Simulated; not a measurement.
# Charge state +1 of V_K in KZnF3 (Pm-3m), part 2 of 2

Wanted: the geometry of V_K at charge +1 in KZnF3 (Pm-3m), and the states that it brings. We take a cell of 40 host atoms with 1 K taken out.

Plane-wave PAW DFT, PBEsol; relaxation and single points of a defect supercell at fixed charge in a uniform background.

So far: Set-up; Relaxing the atoms, PBEsol.

### Step 3. Single point on the relaxed structure

Level of this step: plane-wave PAW DFT, PBEsol; single point of a charged defect supercell on the structure relaxed with PBEsol.

Defect states can disperse in a cell of this size, so the energy is taken again at a 2×2×2 shifted mesh, on the relaxed structure. This run also reports how far each state near the gap is spread.

The sampling is now a 2×2×2 shifted mesh.

qp1.point/input.yaml

```yaml
crystal:
  checkpoint: "../qp1.relax_smeared.run"
  host: checkpoint
total_charge: 1
basis:
  ecutwfc: 420
  xc_grid: 2
hamiltonian:
  xc: pbesol
kpoints:
  mp_grid: { grid: [2, 2, 2], shift: [0.5, 0.5, 0.5] }
scf:
  occupations: { method: fermi_dirac, width: 0.01 }
  max_iter: 60
output:
  forces: true
  eigenvalues: true
  charged_corrections:
    epsilon: 2.43
    static_epsilon: 9.94
    defect_position: [0.5, 0.5, 0.5]
  eigenstates: { localisation: true }
  populations: true
  band_densities: [{ bands: [v1, v1] }, { bands: [c1, c1] }]
  write_density: true
  write_potential: true
  volumetric_format: npy
  elf: true
checkpoint:
  read: "../qp1.relax_smeared.run"
  write: "../qp1.point.run"
  compress: false
  write_wavefunctions: false
  write_every: 100000
```

Started as:

```
$ dft run input.yaml --threads 2 --pin off --max-ram 3768MiB --backend cpu --events-out ev --progress --plain --runs-dir out
```

Numbers of over 12 decimals in the logs are rounded to 6 here.

The log of the run:

```text
[...]
crystal.checkpoint: the structure is that of <dir>, a `relax` run, at its step 4: its result, under pbesol at a charge of 1 e; 39 atoms read, 0 with a starting moment; crystal.structure_sha256 for this input is
[...]
Crystal: 39 atoms, lattice volume = 532.195 Å³
Basis set: ecut = 420 eV, 10395 PW (Γ), exchange–correlation on 120×120×120 points (8 copies of the dense FFT grid, shifted against one another)
Bands: 202, of which v1, the nominal top of the filled ones, is band 163 counted from 1 (162 counted from 0)
Symmetry: 1 space group operations
[...]
k-points: 4 of 8 (time reversal used)
[...]
Stability of the state it starts from, as read at its close in the unpolarized treatment: not read negative (Ritz values of 1 − χ₀K, real part plus size of imaginary part, from 1.0 to 1.1, by its mixing steps under no symmetry)
[...]
SCF iter  21: F=-56102.220928 eV  HF=-56102.220928 eV  |F-HF|=6.64e-8  |Δ(HF+E_count)|=   2.39e-9  Δρ=3.71e-6  dr2=7.00e-8  ethr=3.07e-11  ⟨swp⟩=8.0  Hψ=4693  notcnv=0
SCF 1 converged in 21 iterations: F = -56102.220928 eV  dr2 = 7.00e-8
[...]
WARN: The input density's exchange-correlation potential varies sharply where the density is thin. Do not read a vacuum level from v_tot or v_xc, or from such a field of the output density. [...]
SCF converged after 21 iterations
Free energy (F): -56102.220928 eV
[...]
Internal energy: -56102.183323 eV  (E = F + TS)
E sigma→0 (E₀):  -56102.202125 eV
Entropy (-TS):   -0.037605 eV (-0.964 meV/atom)
Fermi energy:    2.666629 eV
[...]
--- Forces (eV/Å), atoms counted from 1 ---
  atom   1  K     -0.00028322     0.00133875     0.00526928
  atom   2  Zn     0.02262678     0.01433509     0.02407695
  [... 7 atoms left out ...]
  atom  10  F     -0.02032826    -0.02141345     0.00841554
  [... 8 atoms left out ...]
  atom  19  F     -0.02438944    -0.00199412     0.02127544
  atom  20  F     -0.01900877     0.02258504    -0.00003590
  [... 7 atoms left out ...]
  atom  28  F      0.00748113    -0.02149358     0.01815791
  [... 1 atom left out ...]
  atom  30  F      0.02240735    -0.02245304    -0.00225493
  [... 2 atoms left out ...]
  atom  33  F     -0.00300121     0.01943273    -0.02069104
  atom  34  F      0.01925536     0.00901968    -0.02155382
  [... 2 atoms left out ...]
  atom  37  F     -0.00100296     0.02112536     0.02344088
  atom  38  F      0.02182135    -0.00496894     0.02314481
  atom  39  F      0.02235470     0.02330891     0.00332886
  max |Σ_I F_I| component: 3.98e-5 eV/Å
--- Charged-cell corrections in eV (Makov–Payne, q = +1.000 e, ε = 2.430 of the electrons, 9.940 with the ions) ---
[...]
E_corr1          = +1.037362  (monopole, q²α_M/2εL)
  F Makov-Payne    = n/a  (the rows are of the electrons' constant alone; dft place-levels tells what screens the charge)
[...]
--- Band table (eV) ---
[...]
[... further k-points left out ...]
--- Löwdin populations: 39 sites ---
  site symbol       q [e]
     0      K      8.1939
     1     Zn     10.3687
  [... 7 atoms left out ...]
     9      F      7.6763
  [... 8 atoms left out ...]
    18      F      7.6764
    19      F      7.6763
  [... 7 atoms left out ...]
    27      F      7.6764
  [... 1 atom left out ...]
    29      F      7.6762
  [... 2 atoms left out ...]
    32      F      7.6763
    33      F      7.6762
  [... 2 atoms left out ...]
    36      F      7.6764
    37      F      7.6765
    38      F      7.6763
  spilling = 0.004537 (of n_electrons = 326.000000)
--- Band densities, each state counted as filled ---
  window                                       electrons  max residual (eV)  cut levels
  bands: [v1, v1]                               2.000000             4.4e-9           4
  bands: [c1, c1]                               2.000000             4.4e-9           4
```

Run time: 90 s. Hardware: 2 threads of Arm Neoverse V2, shared host; peak memory 1.4 GiB; 3 min of CPU time.

Reading the cycles: dr2 is the Hartree energy of the density residual (eV), the measure of convergence; HF is the Harris–Foulkes estimate of the energy, which meets the free energy F at convergence.

Under PBEsol at a 2×2×2 shifted mesh the largest force component on this structure is 0.03 eV/Å.

States next to the filling edge at the first k-point, on the run's own zero (eigenstates.tsv). The participation number counts the atoms that a state is spread over, of 39; bands count from 0.

| spin | band | energy (eV) | occupation | participation | largest share on | share |
| --- | --- | --- | --- | --- | --- | --- |
| both | 158 | 1.930 | 2.00 | 25.2 | F37 | 0.05 |
| both | 159 | 2.627 | 1.96 | 29.1 | Zn2 | 0.05 |
| both | 160 | 2.628 | 1.96 | 29.1 | Zn32 | 0.05 |
| both | 161 | 2.644 | 1.80 | 18.7 | Zn7 | 0.06 |
| both | 162 | 2.664 | 1.14 | 20.8 | Zn2 | 0.07 |
| both | 163 | 2.664 | 1.13 | 20.7 | Zn2 | 0.07 |
| both | 164 | 7.916 | 0.00 | 29.3 | Zn2 | 0.05 |
| both | 165 | 9.502 | 0.00 | 19.7 | Zn27 | 0.10 |
| both | 166 | 9.504 | 0.00 | 20.0 | Zn17 | 0.12 |
| both | 167 | 9.535 | 0.00 | 17.9 | Zn2 | 0.14 |
| both | 168 | 10.624 | 0.00 | 19.2 | Zn36 | 0.12 |

Valence electrons by atom (Löwdin), nearest atoms first, with the excess over far atoms of the same element, which can also hold differences between inequivalent host sites (the log counts sites from 0):

| atom | distance from the centre (Å) | electrons | excess |
| --- | --- | --- | --- |
| F39 | 2.94 | 7.676 | 0.001 |
| F37 | 2.94 | 7.676 | 0.001 |
| F38 | 2.94 | 7.676 | 0.001 |
| F19 | 2.94 | 7.676 | 0.001 |
| F20 | 2.94 | 7.676 | 0.001 |
| F30 | 2.94 | 7.676 | 0.001 |
| F28 | 2.95 | 7.676 | 0.001 |
| F33 | 2.95 | 7.676 | 0.001 |

Valence density in the ac plane at fractional y = 0.500, through the centre, with atoms of K and F within 0.45 Å of it. It is the smooth field of the valence electrons, not physical close to the nuclei.

Values in units of 1e0 e/Å³, 12 rows by 16 columns, each cell a mean:
```
3.0 1.3 0.2 0.0 0.0 0.1 0.6 2.5 3.0 1.2 0.2 0.0 0.0 0.1 0.6 2.5
0.4 0.2 0.2 0.6 0.6 0.2 0.1 0.3 0.4 0.2 0.1 0.4 0.7 0.3 0.1 0.3
0.0 0.1 0.7 6.0 7.2 1.1 0.1 0.0 0.0 0.0 0.4 4.4 8.2 2.0 0.2 0.0
0.0 0.1 0.4 3.0 3.6 0.6 0.1 0.0 0.0 0.0 0.2 2.2 4.1 1.1 0.1 0.0
0.8 0.3 0.1 0.1 0.1 0.1 0.0 0.0 0.0 0.0 0.0 0.1 0.2 0.1 0.2 0.6
3.7 1.7 0.2 0.0 0.0 0.0 0.0 0.0 0.0 0.0 0.0 0.0 0.0 0.1 0.9 3.1
3.0 1.3 0.1 0.0 0.0 0.0 0.0 0.0 0.0 0.0 0.0 0.0 0.0 0.1 0.7 2.5
0.3 0.2 0.1 0.3 0.4 0.1 0.0 0.0 0.0 0.0 0.1 0.3 0.4 0.2 0.1 0.3
0.0 0.1 0.6 5.0 5.9 0.9 0.1 0.0 0.0 0.0 0.4 3.7 6.8 1.7 0.1 0.0
0.0 0.1 0.6 4.2 5.0 0.8 0.1 0.0 0.0 0.0 0.3 3.1 5.7 1.4 0.1 0.0
0.8 0.3 0.1 0.2 0.2 0.1 0.2 0.7 0.8 0.3 0.1 0.2 0.3 0.1 0.2 0.6
3.6 1.7 0.2 0.0 0.0 0.1 0.8 3.2 3.7 1.6 0.2 0.0 0.0 0.1 0.8 3.1
```
Columns run along a (8.1 Å), rows up along c (8.1 Å). Atoms in or near the plane, at fractional coordinates: K at (0.00, 0.00), F at (0.24, 0.24), K at (0.00, 0.50), F at (0.24, 0.76), K at (0.50, 0.00), F at (0.76, 0.24), F at (0.76, 0.76).

Electrostatic potential energy in the ac plane at fractional y = 0.500, through the centre, with atoms of K and F within 0.45 Å of it. With pseudopotentials it is smooth inside the atoms' cores, unlike the true potential.

Ten even steps from '_' (-41 eV) to '@' (11 eV), each cell a mean:
```
__..++%%@@@@@@@@%%**..____--##@@@@@@@@@@##--__
--==##@@@@@@@@@@@@##++----**%%@@@@@@@@@@%%**--
##%%%%@@@@@@@@@@@@%%%%####%%@@@@@@@@@@@@@@%%##
@@@@@@@@%%**##@@@@@@@@@@@@@@@@@@%%**##@@@@@@@@
@@@@@@@@==....**@@@@@@@@@@@@@@%%--__..##@@@@@@
@@@@@@@@--____==@@@@@@@@@@@@@@%%::____**@@@@@@
@@@@@@@@**::--##@@@@@@@@@@@@@@@@++::--%%@@@@@@
@@@@@@@@@@%%%%@@@@@@@@@@@@@@@@@@@@%%%%@@@@@@@@
##%%%%@@@@@@@@@@@@@@@@@@@@@@@@@@@@@@@@@@@@%%##
::==##%%@@@@@@@@@@@@@@@@@@@@@@@@@@@@@@@@%%**--
__..++%%@@@@@@@@@@@@@@@@@@@@@@@@@@@@@@@@##--__
__..++%%@@@@@@@@@@@@@@@@@@@@@@@@@@@@@@@@##--__
..::**%%@@@@@@@@@@@@@@@@@@@@@@@@@@@@@@@@%%==..
++**%%@@@@@@@@@@@@@@@@@@@@@@@@@@@@@@@@@@%%##++
%%%%@@@@@@@@@@@@@@@@@@@@@@@@@@@@@@@@@@@@@@@@%%
@@@@@@@@%%++++%%@@@@@@@@@@@@@@@@##==**@@@@@@@@
@@@@@@@@==__..++@@@@@@@@@@@@@@%%--__..##@@@@@@
@@@@@@@@--____++@@@@@@@@@@@@@@%%::__..**@@@@@@
@@@@@@@@**--==%%@@@@@@@@@@@@@@@@**--==%%@@@@@@
%%%%@@@@@@@@@@@@@@@@%%%%%%%%@@@@@@@@@@@@@@@@%%
++**%%@@@@@@@@@@@@%%**++++##%%@@@@@@@@@@%%##++
..--**%%@@@@@@@@%%**--....==%%@@@@@@@@@@%%++..
__..++%%@@@@@@@@%%++..____::##@@@@@@@@@@##--__
```
Columns run along a (8.1 Å; values clipped at the 3rd and 97th percentile), rows up along c (8.1 Å). Atoms in or near the plane, at fractional coordinates: K at (0.00, 0.00), F at (0.24, 0.24), K at (0.00, 0.50), F at (0.24, 0.76), K at (0.50, 0.00), F at (0.76, 0.24), F at (0.76, 0.76).

ELF in the ac plane at fractional y = 0.500, through the centre, with atoms of K and F within 0.45 Å of it. It is the smooth field of the valence electrons, not physical close to the nuclei.

Values, 12 rows by 16 columns, each cell a mean:
```
0.82 0.79 0.24 0.04 0.04 0.09 0.64 0.84 0.82 0.79 0.26 0.03 0.05 0.08 0.64 0.84
0.46 0.20 0.21 0.55 0.59 0.28 0.11 0.42 0.49 0.21 0.15 0.51 0.61 0.36 0.12 0.39
0.01 0.12 0.67 0.74 0.71 0.72 0.21 0.01 0.01 0.07 0.56 0.78 0.68 0.78 0.31 0.02
0.04 0.07 0.53 0.77 0.77 0.64 0.20 0.01 0.00 0.08 0.49 0.77 0.76 0.69 0.20 0.03
0.68 0.40 0.09 0.26 0.33 0.19 0.04 0.00 0.00 0.01 0.12 0.29 0.32 0.13 0.23 0.61
0.76 0.84 0.36 0.01 0.01 0.00 0.00 0.00 0.00 0.00 0.00 0.01 0.01 0.14 0.75 0.82
0.82 0.80 0.27 0.02 0.03 0.01 0.00 0.00 0.00 0.00 0.01 0.02 0.02 0.09 0.67 0.84
0.47 0.21 0.15 0.45 0.52 0.32 0.07 0.00 0.00 0.03 0.21 0.47 0.52 0.27 0.12 0.39
0.01 0.11 0.64 0.76 0.74 0.71 0.24 0.01 0.00 0.09 0.56 0.78 0.71 0.76 0.28 0.02
0.04 0.09 0.59 0.77 0.76 0.66 0.15 0.03 0.04 0.05 0.47 0.78 0.74 0.74 0.23 0.03
0.68 0.38 0.12 0.36 0.40 0.15 0.23 0.63 0.70 0.40 0.10 0.32 0.42 0.19 0.22 0.60
0.76 0.84 0.33 0.02 0.01 0.13 0.73 0.82 0.76 0.84 0.35 0.01 0.01 0.12 0.73 0.82
```
Columns run along a (8.1 Å), rows up along c (8.1 Å). Atoms in or near the plane, at fractional coordinates: K at (0.00, 0.00), F at (0.24, 0.24), K at (0.00, 0.50), F at (0.24, 0.76), K at (0.50, 0.00), F at (0.76, 0.24), F at (0.76, 0.76).

From the caveats of place-levels on the PBEsol run of this state at a 2×2×2 shifted mesh, each cut to its opening words:

- charge +1: how wide its charge is, is not read beside other atoms or cores, and a band state would take no correction

### Step 4. Results

| Item | Value |
| --- | --- |
| charge | +1 |
| total moment | none, the run has no spin polarisation |
| energy over the lowest state of this charge, uncorrected | 0.07 eV |
| energy gained in the first finished relaxation of this state as set up | 0.47 eV, from the randomly displaced start |
| largest displacement from the ideal sites | 0.08 Å |
| atoms nearest to the centre | F 2.94, F 2.94, F 2.94, F 2.94, F 2.94, F 2.94, F 2.95, F 2.95, F 2.95, F 2.95, F 2.95, F 2.95 Å |
| states at the filling edge | filled in part |

What this shows: At charge +1 the cell relaxes by 0.47 eV from its start (a figure that depends in part on that start) in its first finished relaxation; after the last one (PBEsol) atoms stand up to 0.08 Å from the ideal sites. place-levels (PBEsol) holds charge +1 at 2 μB (lowest) and 0 μB (0.07 eV over the lowest), and puts (+1/0) at 0.00 eV (with band filling) above the valence top, with a gap of 3.71 eV. Another run of this charge, with another spin or start, lies 0.07 eV lower under PBEsol at a 2×2×2 shifted mesh, a margin that sampling or further relaxation can turn. The energy fell by 0.466 eV from the randomly displaced start; against the sites as typed, F33 ends farthest off, by 0.08 Å, once the mean shift is taken out. Under PBEsol at a 2×2×2 shifted mesh, some levels at the filling edge are filled in part, under a smearing of 0.01 eV. Fixed occupations did not converge here, and a width of 0.01 eV did. What this leaves open: the images are only 8.1 Å apart; PBEsol makes the gap too small and tends to spread out bound carriers.

[Logs are printed without paths, hosts, clocks, repeated set-up lines and the standing remarks that a program may print on its own settings, such as how far it seeks lower states.]

[Hosts, paths, dates, database ids (printed as entryN), source tags and the programs' standing remarks are cut or masked in the printed files.]

[A defect's name tells the site on which it was built; relaxed atoms can leave that site.]

[For some hosts the program warned that the k-mesh of the response run may be too coarse for force constants and the static dielectric constant; such warnings are not shown here.]
